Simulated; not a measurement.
# Band gap of PbI2 (P6_3mc) from density functionals to GW

What gap does each level of theory give for PbI2 (P6_3mc), and in what time?

Method: density functionals, hybrids and G0W0, plane waves, PAW.

In doubt: masses and optical values from hybrid runs of this build are listed as unsure (step 7), which bears on the screening that GW takes from such a start.

**1. Set-up**

The structure is hexagonal, space group P6_3mc (No. 186). The conventional cell has a = 4.557 Å, b = 4.557 Å, c = 13.958 Å, α = 90.00°, β = 90.00°, γ = 120.00°. Nearest to Pb lie 6 I at 3.22 Å. Nearest to I lie 3 Pb at 3.22 Å. Nearest to I lie 3 Pb at 3.22 Å. Farther neighbours and most contacts between anions are not listed.

The cell and positions come from the Crystallography Open Database and are kept as given unless a step says otherwise. This is not the form that PbI2 usually takes at ambient conditions. Spin-orbit coupling is left out unless a step names it. The default PAW set here is soft_2. Its files were made with PBE.

**2. LDA on the 6×6×2 mesh**

Levels along a band path and on the mesh show where this functional puts the band edges.

This step: DFT, LDA, plane waves, PAW.

input.yaml reads:

```yaml
crystal:
  lattice:
    - [4.557, 0.0, 0.0]
    - [-2.2785, 3.946477765, 0.0]
    - [0.0, 0.0, 13.958]
  atoms:
    - { symbol: Pb, position: [0.3333333333, 0.6666666667, 0.0] }
    - { symbol: Pb, position: [0.6666666667, 0.3333333333, 0.5] }
    - { symbol: I, position: [0.3333333333, 0.6666666667, 0.367] }
    - { symbol: I, position: [0.6666666667, 0.3333333333, 0.867] }
    - { symbol: I, position: [0.0, 0.0, 0.633] }
    - { symbol: I, position: [0.0, 0.0, 0.133] }
kpoints:
  mp_grid: { grid: [6, 6, 2] }
  band_path:
    path:
      - [[0.0, 0.0, 0.0], [0.5, 0.0, 0.0], [0.33333333, 0.33333333, 0.0], [0.0, 0.0, 0.0], [0.0, 0.0, 0.5], [0.5, 0.0, 0.5], [0.33333333, 0.33333333, 0.5], [0.0, 0.0, 0.5]]
      - [[0.5, 0.0, 0.5], [0.5, 0.0, 0.0]]
      - [[0.33333333, 0.33333333, 0.5], [0.33333333, 0.33333333, 0.0]]
    npoints: 10
hamiltonian:
  xc: lda
scf:
  occupations: { method: fermi_dirac, width: 0.02 }
  n_extra_bands: 6
output:
  eigenvalues: true
  write_density: true
  write_potential: true
  elf: true
  volumetric_format: npy
```

On the command line:

```sh
> dft run input.yaml --threads 3 --pin off --max-ram 64512MiB --backend cuda --events-out ev --progress --plain --runs-dir out --devices 1 --max-vram 24GiB  # rebuilt from the run's record
```

Numbers of over 12 decimals in the logs are rounded to 6 here.

What it wrote:

```text
scf.n_extra_bands = 6 over 48 filled bands (N_el = 96.0): the run solves 54 bands
GPUs: using 1 of 1 available (devices: 1).
Engine: dft, x86_64-unknown-linux-gnu
Pseudopotentials: kind: paw
Pseudopotential: Pb, paw, valence charge 14, recommended cutoff 420 eV (normal), Pb.paw
Pseudopotential: I, paw, valence charge 17, recommended cutoff 420 eV (normal), I.paw
Functional definition: SPW92
  exchange = slater_x
  correlation = pw_c
device memory: the entry about to start is reckoned to put 5.2 GiB on a device that reports 57.4 GiB free (of which the cap on the GPU budget leaves the run 24.0 GiB)
GPU FFT provider: cuFFT
GPU libraries: cuBLAS 13.8.2, cuFFT 12.4.0, cuSOLVER 12.3.4
Crystal: 6 atoms, lattice volume = 251.022 Å³
Basis set: ecut = 420 eV, 4937 PW (Γ)
Bands: 54, of which v1, the nominal top of the filled ones, is band 48 counted from 1 (47 counted from 0)
Symmetry: 12 space group operations
Space group: P63mc (ITA 186), of the structure as read, at distance tolerance 6.3e-5 Å
k-points: 14 of 72
Non-local potential: Pb, projectors of the file, l = 0: 2, l = 1: 2, l = 2: 2, l = 3: 2
Non-local potential: I, projectors of the file, l = 0: 2, l = 1: 2, l = 2: 2, l = 3: 2
PAW form: soft (Blöchl's): semilocal exchange-correlation on the pseudo side does not see the compensation charge
PAW frozen core: Pb, regenerated for the run's functional, and the local potential with it (the file was generated under x = pbe(κ = 0.804, μ = 0.219515), c = pbe(β = 0.066725))
PAW frozen core: I, regenerated for the run's functional, and the local potential with it (the file was generated under x = pbe(κ = 0.804, μ = 0.219515), c = pbe(β = 0.066725))
PAW one-centre angular grid: Pb, 590 points (default); XC on 64 Gauss nodes
PAW one-centre angular grid: I, 590 points (default); XC on 64 Gauss nodes
Initial density: superposition of atomic densities (neutral atoms: chi_scale 0, normalization atom), corrected by the library's trained network
Initial wavefunctions: pseudopotential atomic-orbital guess
GPU buffer pool allocated for 98304 grid points (all kernels)
GPU transforms: local potential and band sums: pruned to the plane-wave sphere, on 30×32×96
Functional: x = slater, c = lda
SCF iter   1: F=—  HF=-52631.617100 eV  |F-HF|=—  |Δ(HF+E_count)|=         —  Δρ=4.05e-3  dr2=3.33e-2  ethr=1.77e-3  ⟨swp⟩=8.9  Hψ=3340  notcnv=0
preconditioner: auto → Resta (q_TF=auto, 2.324 Å⁻¹)  ε∞=3.1  [insulator: Δε(μ)=1.998 eV  Ē_g=12.077 eV  σ=0.020 eV  W_gap=1.00  n_scr=52 (ndim 8)  ℏωp=17.5 eV  f_vac=0.120  D(μ)=0.00/eV (n_scr^D=0)  ε∞_Penn≈3.1]
SCF iter   2: F=—  HF=-52631.607467 eV  |F-HF|=—  |Δ(HF+E_count)|=   9.63e-3  Δρ=2.18e-3  dr2=6.69e-3  ethr=3.47e-5  ⟨swp⟩=3.4  Hψ=1336  notcnv=0  defer=25
SCF iter   3: F=—  HF=-52631.606752 eV  |F-HF|=—  |Δ(HF+E_count)|=   7.16e-4  Δρ=3.49e-4  dr2=2.83e-4  ethr=6.97e-6  ⟨swp⟩=2.1  Hψ=1193  notcnv=0  defer=25
SCF iter   4: F=—  HF=-52631.606969 eV  |F-HF|=—  |Δ(HF+E_count)|=   2.18e-4  Δρ=1.04e-4  dr2=3.60e-5  ethr=2.94e-7  ⟨swp⟩=2.0  Hψ=1403  notcnv=0  defer=25
SCF iter   5: F=—  HF=-52631.606970 eV  |F-HF|=—  |Δ(HF+E_count)|=   1.04e-6  Δρ=2.35e-5  dr2=2.08e-6  ethr=3.75e-8  ⟨swp⟩=2.0  Hψ=972  notcnv=0  defer=25
SCF iter   6: F=—  HF=-52631.606971 eV  |F-HF|=—  |Δ(HF+E_count)|=   9.82e-7  Δρ=7.75e-6  dr2=2.69e-7  ethr=2.16e-9  ⟨swp⟩=2.1  Hψ=1316  notcnv=0  defer=25
SCF iter   7: F=-52631.606971 eV  HF=-52631.606971 eV  |F-HF|=8.02e-9  |Δ(HF+E_count)|=   1.25e-7  Δρ=2.35e-6  dr2=3.27e-8  ethr=1.04e-10  ⟨swp⟩=8.5  Hψ=2009  notcnv=0
SCF 1 converged in 7 iterations: F = -52631.606971 eV  dr2 = 3.27e-8
[...]
device memory: the entry about to start is reckoned to put 12.1 GiB on a device that reports 57.4 GiB free (of which the cap on the GPU budget leaves the run 24.0 GiB)
NSCF: frozen V_eff on 93 k-points, pencils in batches of 32, up to order 240
SCF converged after 7 iterations
Free energy (F): -52631.606971 eV
Harris-Foulkes:  -52631.606971 eV  (|F-HF|=8.02e-9)
Internal energy: -52631.606971 eV  (E = F + TS)
E sigma→0 (E₀):  -52631.606971 eV
Fermi energy:    5.872059 eV
--- Per-component energies (eV) ---
  E_band       = -1769.562609
  E_kinetic    = 1332.462769
  E_local      = -11014.980652  (includes V_loc(G=0)·N_el)
  E_nonlocal   = 363.953717
  E_hartree    = 5335.234417
  E_xc         = -947.654499
  E_vxc        = -781.472567  (∫ρ·V_xc dr)
  E_paw        = -38837.951228  (= ΣΔE_a)
  E_vpaw       = -2340.003755  (= ΣTr[D̂ρ^β])
  E_aug_tail   = 0.000309  (compensation charges beyond the density's cutoff)
  E_ewald      = -8865.641237
  E_core_change = 2.969433  (= ΣΔE_core)
  E_smearing   = -0.000000  (= −TS)
  E_closure    = 0.000000  (closes the sum)
  Σ components = -52631.606971   (vs F -52631.606971, Δ=0.00e0)
--- Band table (eV; the first three rows and the last of 14) ---
  k-point 0: bands = [... 44 lower, 4.1120, 4.1157, 4.1157, 4.8564, 6.8877, 7.1381, 7.9427, 7.9427, ... 2 higher]
  k-point 1: bands = [... 44 lower, 4.0476, 4.0476, 4.5634, 4.5634, 7.0138, 7.0138, 7.9916, 7.9916, ... 2 higher]
  k-point 2: bands = [... 44 lower, 4.1730, 4.2325, 4.5185, 4.6826, 7.3646, 7.6644, 8.0634, 8.1708, ... 2 higher]
  k-point 13: bands = [... 44 lower, 3.6817, 3.6817, 4.4486, 4.4486, 8.4663, 8.4663, 8.5255, 8.5255, ... 2 higher]
```

Run time: 5.3 s. Hardware: 1 × NVIDIA H100 80GB HBM3 (shared by 3 runs) with 3 threads of AMD EPYC 7R13 (Zen 3), shared host; peak memory 1.2 GiB.

This step gave:

- filled bands: 48
- gap: 2.031 eV
- valence top at: Γ
- conduction bottom at: Γ
- least direct gap: 2.031 eV

Over mesh and path the gap is 2.031 eV, direct, at k = Γ.

**3. LDA+SOC on the 6×6×2 mesh**

This run has two-component orbitals with spin-orbit coupling.

This step: DFT, LDA with spin-orbit coupling, plane waves, PAW.

input.yaml, the sections that differ from step 2:

```yaml
kpoints:
  mp_grid: { grid: [6, 6, 2] }
  band_path:
    path:
      - [0.0, 0.0, 0.0]
      - [0.5, 0.0, 0.0]
      - [0.33333333, 0.33333333, 0.0]
      - [0.0, 0.0, 0.5]
      - [0.5, 0.0, 0.5]
      - [0.33333333, 0.33333333, 0.5]
    npoints: 1
scf:
  occupations: { method: fixed }
  n_extra_bands: 12
magnetization:
  noncollinear: true
  spin_orbit: true
output:
  eigenvalues: true
# crystal, hamiltonian: as in step 2
```

What it wrote:

```text
[...]
GPUs: using 1 of 1 available (devices: 1).
[...]
non-collinear run that drives no moment, with spin-orbit: no starting moment large enough to seed its density (crystal.atoms[].spin), no starting occupations that ask for one, no magnetisation constraint and no magnetic field, so the semilocal B_xc is pinned to zero
[...]
GPU FFT provider: cuFFT
GPU libraries: cuBLAS 13.8.2, cuFFT 12.4.0, cuSOLVER 12.3.4
Crystal: 6 atoms, lattice volume = 251.022 Å³
Basis set: ecut = 420 eV, 4937 PW (Γ)
Bands: 108, of which v1, the nominal top of the filled ones, is band 96 counted from 1 (95 counted from 0)
Symmetry: 12 space group operations + 12 with time reversal
[...]
k-points: 14 of 72
Projection manifold: j_resolved (fully-relativistic pseudo-atomic orbitals)
[...]
GPU buffer pool allocated for 98304 grid points (all kernels)
[...]
site 0: m = (+0.0000, +0.0000, +0.0000) μB, |m| = 0.0000 μB  (R = 1.33 Å)
  site 1: m = (+0.0000, +0.0000, +0.0000) μB, |m| = 0.0000 μB  (R = 1.33 Å)
  site 2: m = (+0.0000, +0.0000, +0.0000) μB, |m| = 0.0000 μB  (R = 1.33 Å)
  site 3: m = (+0.0000, +0.0000, +0.0000) μB, |m| = 0.0000 μB  (R = 1.33 Å)
  site 4: m = (+0.0000, +0.0000, +0.0000) μB, |m| = 0.0000 μB  (R = 1.33 Å)
  site 5: m = (+0.0000, +0.0000, +0.0000) μB, |m| = 0.0000 μB  (R = 1.33 Å)
Free energy (F): -52716.655834 eV
[...]
Internal energy: -52716.655834 eV  (E = F + TS)
E sigma→0 (E₀):  -52716.655834 eV
Fermi energy:    5.015975 eV
[...]
--- Band table (eV; the first three rows and the last of 14) ---
  k-point 0: bands = [... 92 lower, 4.4273, 4.4273, 5.0160, 5.0160, 6.2847, 6.2847, 6.4487, 6.4487, ... 8 higher]
  k-point 1: bands = [... 92 lower, 4.7577, 4.7577, 4.7577, 4.7577, 6.3717, 6.3717, 6.3717, 6.3717, ... 8 higher]
  k-point 2: bands = [... 92 lower, 4.6553, 4.6797, 4.7871, 4.8279, 6.7466, 6.7803, 6.9888, 7.0490, ... 8 higher]
  k-point 13: bands = [... 92 lower, 4.5089, 4.5089, 4.5132, 4.5132, 7.8493, 7.8493, 7.8732, 7.8732, ... 8 higher]
[key lines of the parts left out:]
SCF converged after 8 iterations
Magnetization: |M| = 0.0000 μB,  M = (+0.0000, +0.0000, +0.0000) μB
```

Wall time 6.5 s (1 × NVIDIA H100 80GB HBM3 (shared by 3 runs) with 3 threads); peak memory 1.2 GiB; 8.6 s of CPU time.

Numbers from this step:

* gap: 1.269 eV
* valence top at: Γ
* conduction bottom at: Γ
* least direct gap: 1.269 eV

Over mesh and listed points the gap is 1.269 eV, direct, at k = Γ. LDA+SOC against LDA: 1.269 − 2.031 = −0.762 eV, with the same mesh, set of files (read in its fully relativistic form for the spin-orbit run) and cutoff, and both edges at the same k points. The spin-orbit run sees mesh and listed points alone, so its gap is an upper bound: the coupling can move an edge off these points, the more so as this crystal has no centre of inversion, and the change over the zone, its sign included where it is small, is not known.

**4. HSE06 on the 6×6×2 mesh**

HSE06 mixes in a quarter of exact exchange at short range.

This step: DFT, HSE06, plane waves, PAW.

input.yaml: that of step 3 with these lines changed.

```diff
@@ -24,9 +24,6 @@
 hamiltonian:
-  xc: lda
+  xc: hse06
 scf:
   occupations: { method: fixed }
-  n_extra_bands: 12
-magnetization:
-  noncollinear: true
-  spin_orbit: true
+  n_extra_bands: 6
 output:
```

What it wrote:

```text
[...]
GPUs: using 1 of 1 available (devices: 1).
[...]
davidson cushion auto → on  (no smearing: the cushion is to keep the highest requested band from converging to the state above it; pin scf.eigensolver.cushion to override)
[...]
GPU FFT provider: cuFFT
GPU libraries: cuBLAS 13.8.2, cuFFT 12.4.0, cuSOLVER 12.3.4
Crystal: 6 atoms, lattice volume = 251.022 Å³
Basis set: ecut = 420 eV, 4937 PW (Γ)
[...]
E sigma→0 (E₀):  -53894.466419 eV
Fermi energy:    4.682177 eV
[...]
--- Band table (eV; the first three rows and the last of 14) ---
  k-point 0: bands = [... 44 lower, 3.7294, 3.7294, 3.7805, 4.6822, 7.5959, 7.7951, 8.5700, 8.5700, ... 2 higher]
  k-point 1: bands = [... 44 lower, 3.6606, 3.6606, 4.3651, 4.3651, 7.6931, 7.6931, 8.6210, 8.6210, ... 2 higher]
  k-point 2: bands = [... 44 lower, 3.7931, 3.8786, 4.3139, 4.4860, 8.0523, 8.3300, 8.7411, 8.8095, ... 2 higher]
  k-point 13: bands = [... 44 lower, 3.3012, 3.3012, 4.2528, 4.2528, 9.1463, 9.1463, 9.2118, 9.2118, ... 2 higher]
[key lines of the parts left out:]
Free energy (F): -53894.466419 eV
```

The job ended after 34 s (1 × NVIDIA H100 80GB HBM3 (shared by 3 runs) with 3 threads; peak memory 2 GiB).

This step gave:

```yaml
gap: 2.914 eV
valence_top_at: Γ
conduction_bottom_at: Γ
least_direct_gap: 2.914 eV
exact_exchange_fraction: 0.25
```

Over mesh and listed points the gap is 2.914 eV, direct, at k = Γ. HSE06 against LDA: 2.914 − 2.031 = +0.883 eV, with the same mesh, files and cutoff, and both edges at the same k points.

**5. PBE0 on the 6×6×2 mesh**

PBE0 mixes in a quarter of exact exchange at all distances.

This step: DFT, PBE0, plane waves, PAW.

input.yaml: that of step 4 with these lines changed.

```diff
@@ -24,3 +24,3 @@
 hamiltonian:
-  xc: hse06
+  xc: pbe0
 scf:
```

What it wrote:

```text
[...]
GPUs: using 1 of 1 available (devices: 1).
[...]
GPU FFT provider: cuFFT
GPU libraries: cuBLAS 13.8.2, cuFFT 12.4.0, cuSOLVER 12.3.4
Crystal: 6 atoms, lattice volume = 251.022 Å³
Basis set: ecut = 420 eV, 4937 PW (Γ)
Bands: 54, of which v1, the nominal top of the filled ones, is band 48 counted from 1 (47 counted from 0)
Symmetry: 12 space group operations
[...]
k-points: 14 of 72
[...]
E sigma→0 (E₀):  -53884.811073 eV
Fermi energy:    4.353970 eV
[...]
--- Band table (eV; the first three rows and the last of 14) ---
  k-point 0: bands = [... 44 lower, 3.3800, 3.3800, 3.4158, 4.3540, 7.9036, 8.1119, 8.8990, 8.8990, ... 2 higher]
  k-point 1: bands = [... 44 lower, 3.3081, 3.3081, 4.0258, 4.0258, 8.0047, 8.0047, 8.9526, 8.9526, ... 2 higher]
  k-point 2: bands = [... 44 lower, 3.4419, 3.5223, 3.9710, 4.1485, 8.3684, 8.6591, 9.0759, 9.1443, ... 2 higher]
  k-point 13: bands = [... 44 lower, 2.9333, 2.9333, 3.9031, 3.9031, 9.4902, 9.4902, 9.5577, 9.5577, ... 2 higher]
[key lines of the parts left out:]
Free energy (F): -53884.811073 eV
```

It took 31 s on 1 × NVIDIA H100 80GB HBM3 (shared by 3 runs) with 3 threads; peak memory 2 GiB; 68 s of CPU time.

This step gave:

* gap: 3.550 eV
* valence top at: Γ
* conduction bottom at: Γ
* least direct gap: 3.550 eV
* exact-exchange fraction: 0.25

Over mesh and listed points the gap is 3.550 eV, direct, at k = Γ. PBE0 against HSE06: 3.550 − 2.914 = +0.636 eV, with the same mesh, files and cutoff, and both edges at the same k points.

**6. G0W0@LDA, 6×6×2 mesh, 1263 empty bands, screening to 170 eV**

G0W0 replaces the xc potential by a self-energy built once from the orbitals of the start. Levels are corrected in the window of bands that the input names, at points of the mesh.

This step: G0W0 on LDA, plane waves, PAW.

input.yaml: that of step 5 with these lines changed.

```diff
@@ -14,17 +14,11 @@
   mp_grid: { grid: [6, 6, 2] }
-  band_path:
-    path:
-      - [0.0, 0.0, 0.0]
-      - [0.5, 0.0, 0.0]
-      - [0.33333333, 0.33333333, 0.0]
-      - [0.0, 0.0, 0.5]
-      - [0.5, 0.0, 0.5]
-      - [0.33333333, 0.33333333, 0.5]
-    npoints: 1
 hamiltonian:
-  xc: pbe0
+  xc: lda
 scf:
   occupations: { method: fixed }
-  n_extra_bands: 6
-output:
-  eigenvalues: true
+gw:
+  n_empty_bands: 1263
+  ecut_chi: 170.0
+  qp_bands: [v2, c2]
+  qp_kpoints: band_edges
+  screening: { model: contour_deformation }
```

What it wrote:

```text
GPUs: using 1 of 1 available (devices: 1).
[...]
GPU FFT provider: cuFFT
GPU libraries: cuBLAS 13.8.2, cuFFT 12.4.0, cuSOLVER 12.3.4
Crystal: 6 atoms, lattice volume = 251.022 Å³
Basis set: ecut = 420 eV, 4937 PW (Γ)
Bands: 58, of which v1, the nominal top of the filled ones, is band 48 counted from 1 (47 counted from 0)
Symmetry: 12 space group operations
[...]
k-points: 14 of 72
[...]
1    50      7.0138    -7.6404    -3.5365   -11.6002  0.7929     7.4393     7.4369  root
[...]
13    47      4.4486   -16.8651     1.1917   -14.9900  0.7568     3.7562     3.7652  root
    13    48      4.4486   -16.8651     1.1917   -14.9900  0.7568     3.7562     3.7652  root
    13    49      8.4663    -8.7450    -3.7678   -12.9686  0.7752     8.9257     8.9221  root
    13    50      8.4663    -8.7450    -3.7678   -12.9686  0.7752     8.9257     8.9221  root
[key lines of the parts left out:]
SCF converged after 7 iterations
Free energy (F): -52631.606971 eV
Fermi energy:    4.856360 eV
```

Wall time 2.4 min (1 × NVIDIA H100 80GB HBM3 (shared by 3 runs) with 3 threads); peak memory 6.9 GiB.

Numbers from this step:

* bands summed: 1311
* RPA ε∞ on this mesh (eigenvalues): 4.907, 6.608, 6.608
* plane waves in the screening matrix: 1265
* G0W0 gap over the corrected points: 3.128 eV
* k of the valence top: 0, 0, 0
* k of the conduction bottom: 0, 0, 0
* starting gap on the mesh: 2.031 eV
* Z at the valence top: 0.7634
* Z at the conduction bottom: 0.7952
* least direct G0W0 gap over the corrected points: 3.128 eV

Over all 14 irreducible mesh points the G0W0 gap is 3.128 eV, direct, at k = Γ. The LDA gap of this run on the mesh is 2.031 eV. The two states that bound the G0W0 gap lie that far apart at the start, so the correction of the gap is 3.128 − 2.031 = +1.097 eV.

**7. G0W0@HSE06, 6×6×2 mesh, 1263 empty bands, screening to 170 eV**

This step: G0W0 on HSE06, plane waves, PAW.

input.yaml: that of step 6 with these lines changed.

```diff
@@ -15,3 +15,3 @@
 hamiltonian:
-  xc: lda
+  xc: hse06
 scf:
```

What it wrote:

```text
GPUs: using 1 of 1 available (devices: 1).
[...]
GPU FFT provider: cuFFT
GPU libraries: cuBLAS 13.8.2, cuFFT 12.4.0, cuSOLVER 12.3.4
Crystal: 6 atoms, lattice volume = 251.022 Å³
Basis set: ecut = 420 eV, 4937 PW (Γ)
Bands: 58, of which v1, the nominal top of the filled ones, is band 48 counted from 1 (47 counted from 0)
Symmetry: 12 space group operations
[...]
k-points: 14 of 72
[...]
1    49      7.6931    -7.2433    -3.4049   -10.6635  0.8185     7.7084     7.7084  root
     1    50      7.6931    -7.2433    -3.4049   -10.6635  0.8185     7.7084     7.7084  root
[...]
13    47      4.2528   -16.9787     1.0488   -15.3072  0.7890     3.6248     3.6301  root
    13    48      4.2528   -16.9787     1.0488   -15.3072  0.7890     3.6248     3.6301  root
    13    49      9.1463    -8.3364    -3.5514   -11.9628  0.8046     9.2214     9.2213  root
    13    50      9.1463    -8.3364    -3.5514   -11.9628  0.8046     9.2214     9.2213  root
[key lines of the parts left out:]
Free energy (F): -53894.466419 eV
Fermi energy:    4.682188 eV
```

Wall time 7.6 min (1 × NVIDIA H100 80GB HBM3 (shared by 3 runs) with 3 threads); peak memory 7.4 GiB.

This step gave:

- bands summed: 1311
- RPA ε∞ on this mesh (eigenvalues): 3.994, 5.072, 5.072
- plane waves in the screening matrix: 1265
- G0W0 gap over the corrected points: 3.534 eV
- k of the valence top: 0, 0, 0
- k of the conduction bottom: 0, 0, 0
- starting gap on the mesh: 2.914 eV
- Z at the valence top: 0.7945
- Z at the conduction bottom: 0.8197
- least direct G0W0 gap over the corrected points: 3.534 eV

Over all 14 irreducible mesh points the G0W0 gap is 3.534 eV, direct, at k = Γ. The HSE06 gap of this run on the mesh is 2.914 eV. The two states that bound the G0W0 gap lie that far apart at the start, so the correction of the gap is 3.534 − 2.914 = +0.620 eV. G0W0@HSE06 against G0W0@LDA with 1311 bands: 3.534 − 3.128 = +0.406 eV, with the same mesh, files and cutoffs, and both edges at the same k points.

[end of part 1 of 2]

[Paths, hosts, dates, memory and timing lines, banners, echoed tables and standing remarks are left out of the program output.]

[Logs are printed without paths, hosts, clocks, repeated set-up lines and the standing remarks that a program may print on its own settings, such as how far it seeks lower states.]

[Runs of the session that timed out or met a known fault of the program may be left out.]

[Cells called generated may have been cut or substituted from an entry of the Crystallography Open Database or the Materials Project.]

[Hosts, paths, dates, database ids (printed as entryN), source tags and the programs' standing remarks are cut or masked in the printed files.]

[Where an RPA ε∞ is given, it is that of the G0W0 mesh and is not shown converged in it. Names of k-points follow the symmetry that the program found, which can be lower than the space group named. Band edges on a path are those of the sampled points; other points can move an edge, and change direct to indirect where valleys lie close.]

[Hybrid gaps are those of their k-mesh and are not shown converged in it.]
